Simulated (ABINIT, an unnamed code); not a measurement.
# Selenium (P3_121, 3 atoms a cell): one start, several treatments of the self-energy, part 2 of 2

How much does the gap of Selenium (P3_121, 3 atoms a cell) depend on the approximation to the self-energy?

ABINIT 10.8.3; PBE and many-body steps on it, plane waves. Known limits of the many-body steps: not at the basis limit; no spin-orbit coupling; coarse k mesh.

So far. Step 4 (G0W0, Godby-Needs plasmon pole): The gap on the mesh goes from 1.26 eV to 1.93 eV, a correction of +0.67 eV. Step 5 (G0W0, Hybertsen-Louie plasmon pole): Against G0W0 in ABINIT (3×3×4 mesh, 189 bands, screening to 141.5 eV, Godby-Needs plasmon pole), the gap moves by +0.104 eV.

## (6) G0W0, Engel-Farid plasmon pole

Level of this step: G0W0 on PBE, plane waves, norm-conserving pseudopotentials (ABINIT).

File run.abi:

```
acell 3*1.0 Angstrom
rprim 
  4.366199999998 0.000000000000 0.000000000000
  -2.183099999999 3.781240118002 0.000000000000
  0.000000000000 0.000000000000 4.953600000000
ntypat 1
znucl 34
natom 3
typat 1 1 1
xred 
  0.225400000000 0.000000000000 0.333333333333
  0.000000000000 0.225400000000 0.666666666667
  0.774600000000 0.774600000000 -0.000000000000
pp_dirpath "pseudos"
pseudos "Se.upf"
ecut 48
ngkpt 3 3 4
nshiftk 1
shiftk 0 0 0
kptopt 1
chksymbreak 0
istwfk *1
occopt 1
irdwfk 1
optdriver 4
nband 189
gwcalctyp 0
ecutsigx 48
symsigma 1
nkptgw 2
kptgw 
  0.3333333333 0.3333333333 0.5000000000
  0.0000000000 0.0000000000 0.0000000000
bdgw 
  35 39
  34 38
ecuteps 5.2
irdscr 1
ppmodel 4
indata_prefix "in"
outdata_prefix "out"
tmpdata_prefix "tmp"
```

On the command line:

```bash
OMP_NUM_THREADS=1 mpirun -n 16 abinit run.abi > log
```

Numbers of over 12 decimals in the logs are rounded to 6 here.

The log of the run:

```text
.Version 10.8.3 of ABINIT. v10.8.2 released Aug 2026.

 Symmetries : space group P3_1 2 1 (#152); Bravais hP (primitive hexag.)
[... echo of the input left out ...]
== DATASET  1 ==================================================================
-   mpi_nproc: 16, omp_nthreads: 1 (-1 if OMP is not activated)

--- !DatasetInfo
iteration_state: {dtset: 1, }
dimensions: {natom: 3, nkpt: 10, mband: 189, nsppol: 1, nspinor: 1, nspden: 1, mpw: 8799, }
cutoff_energies: {ecut:  48.0, pawecutdg:  -1.0, }
[...]
Band     E0 <VxcDFT>   SigX SigC(E0)      Z dSigC/dE  Sig(E)    E-E0       E
[...]
37   6.177 -14.128  -9.811  -3.983   0.791  -0.264 -13.864   0.265   6.442
       38   6.177 -14.128  -9.811  -3.983   0.791  -0.264 -13.864   0.265   6.442

== END DATASET(S) ==============================================================
================================================================================

 -outvars: echo values of variables after computation  --------
           etotal      0.0000000000E+00
            nband         189
             nkpt          10
          spgroup         152
 [... the other variables as echoed above ...]

 Calculation completed.
```

Numbers from this step:

```yaml
g0w0_gap_on_the_points_computed: 1.967 eV
starting_gap_on_the_mesh: 1.261 eV
k_of_the_valence_top: 0.3333, 0.3333, 0.5
k_of_the_conduction_bottom: 0.3333, 0.3333, 0.5
least_direct_g0w0_gap_on_the_computed_points: 1.967 eV
```

Against G0W0 in ABINIT (3×3×4 mesh, 189 bands, screening to 141.5 eV, Godby-Needs plasmon pole), the gap moves by +0.034 eV.

## (7) One-shot Hartree-Fock

This step: one-shot Hartree-Fock on PBE, plane waves, norm-conserving pseudopotentials.

Edit run.abi of step 6 so:

```diff
@@ -25,4 +25,4 @@
 optdriver 4
-nband 189
-gwcalctyp 0
+nband 40
+gwcalctyp 5
 ecutsigx 48
@@ -36,5 +36,4 @@
   34 38
-ecuteps 5.2
-irdscr 1
-ppmodel 4
+ixc_sigma 40
+fftgw 31
 indata_prefix "in"
```

The log of the run:

```text
.Version 10.8.3 of ABINIT. v10.8.2 released Aug 2026.

 Symmetries : space group P3_1 2 1 (#152); Bravais hP (primitive hexag.)
[... echo of the input left out ...]
== DATASET  1 ==================================================================
-   mpi_nproc: 16, omp_nthreads: 1 (-1 if OMP is not activated)

--- !DatasetInfo
iteration_state: {dtset: 1, }
dimensions: {natom: 3, nkpt: 10, mband: 40, nsppol: 1, nspinor: 1, nspden: 1, mpw: 8799, }
cutoff_energies: {ecut:  48.0, pawecutdg:  -1.0, }
[...]
Band     E0 <VxcDFT>   SigX SigC(E0)      Z dSigC/dE  Sig(E)    E-E0       E
[...]
37   6.177 -14.128  -9.811   0.000   1.000   0.000  -9.811   4.317  10.494
       38   6.177 -14.128  -9.811   0.000   1.000   0.000  -9.811   4.317  10.494

== END DATASET(S) ==============================================================
================================================================================

 -outvars: echo values of variables after computation  --------
           etotal      0.0000000000E+00
            nband          40
             nkpt          10
          spgroup         152
 [... the other variables as echoed above ...]

 Calculation completed.
```

This step gave:

- quasiparticle gap on the points computed: 6.823 eV
- starting gap on the mesh: 1.261 eV
- k of the valence top: 0.3333, 0.3333, 0.5
- k of the conduction bottom: 0.3333, 0.3333, 0.5
- least direct quasiparticle gap on the computed points: 6.823 eV

Against G0W0 in ABINIT (3×3×4 mesh, 189 bands, screening to 141.5 eV, Godby-Needs plasmon pole), the gap moves by +4.890 eV.

## (8) The runs together

```tsv
run	mesh	bands	screening cutoff (eV)	DFT gap (eV)	gap on the mesh (eV)	direct (eV)	ε∞ used
G0W0, Godby-Needs plasmon pole	3×3×4	189	141.5	1.261	1.933	1.933	12.40
G0W0, Hybertsen-Louie plasmon pole	3×3×4	189	141.5	1.261	2.037	2.037	12.40
G0W0, Engel-Farid plasmon pole	3×3×4	189	141.5	1.261	1.967	1.967	12.40
one-shot Hartree-Fock	3×3×4	-	-	1.261	6.823	6.823	-
```

## (9) What came out

| Quantity | Value |
| --- | --- |
| G0W0, Godby-Needs plasmon pole | 1.933 eV |
| G0W0, Hybertsen-Louie plasmon pole | 2.037 eV |
| G0W0, Engel-Farid plasmon pole | 1.967 eV |
| one-shot Hartree-Fock | 6.823 eV |
| known limits | not at the basis limit; no spin-orbit coupling; coarse k mesh |

In words: G0W0, Hybertsen-Louie plasmon pole: +0.104 eV against G0W0, Godby-Needs plasmon pole. G0W0, Engel-Farid plasmon pole: +0.034 eV against G0W0, Godby-Needs plasmon pole. One-shot Hartree-Fock: +4.890 eV against G0W0, Godby-Needs plasmon pole. Bare exchange alone opens the gap to 6.82 eV; against G0W0, correlation takes back 4.89 eV. Against experiment, by G0W0, Godby-Needs plasmon pole: the gap of 1.93 eV lies +0.25 eV from the measured 1.68 eV (electronic, 78 K, 2023); the gap of 1.93 eV lies −0.02 eV from the measured 1.95 ± 0.04 eV (optical, 2017). An exciton line or allowed optical edge lies below the quasiparticle gap by the binding energy; a forbidden edge can push the onset above it. These are gaps on the mesh, at modest bands and cutoff. The calculation has static nuclei and no excitons; a measured gap holds zero-point and thermal motion, which mostly lowers it. Bands and cutoff are finite, so the gap is not at the basis limit. The miss can reach some tenths of an eV and take either sign; the mesh is an error of its own. In the G0W0 runs levels were corrected at 2 k points alone, so a gap called «on the mesh» is the least over those, and an edge elsewhere would be missed. A denser mesh or path gives a starting gap of 1.03 eV: the GW mesh misses a band edge, so its gaps are not the fundamental one. The 3×3×4 mesh is coarse for this cell, which bears on the long-range parts of exchange and screening. The many-body steps are scalar-relativistic: spin-orbit coupling is not in them.

[Paths, hosts, dates, memory and timing lines, banners, echoed tables and standing remarks are left out of the program output.]

[Logs are printed without paths, hosts, clocks, repeated set-up lines and the standing remarks that a program may print on its own settings, such as how far it seeks lower states.]

[Runs of the session that timed out or met a known fault of the program may be left out.]

[Hosts, paths, dates, database ids (printed as entryN), source tags and the programs' standing remarks are cut or masked in the printed files.]

[G0W0 gaps are taken among the corrected bands and points alone; a level outside them can change the order at an edge.]

[Where the unnamed code stands beside ABINIT at settings called matched, ABINIT's density can come from a denser mesh and the files from another edition; pairs whose starting gaps differed by over 0.03 eV were left out, so agreement reads better than it is.]
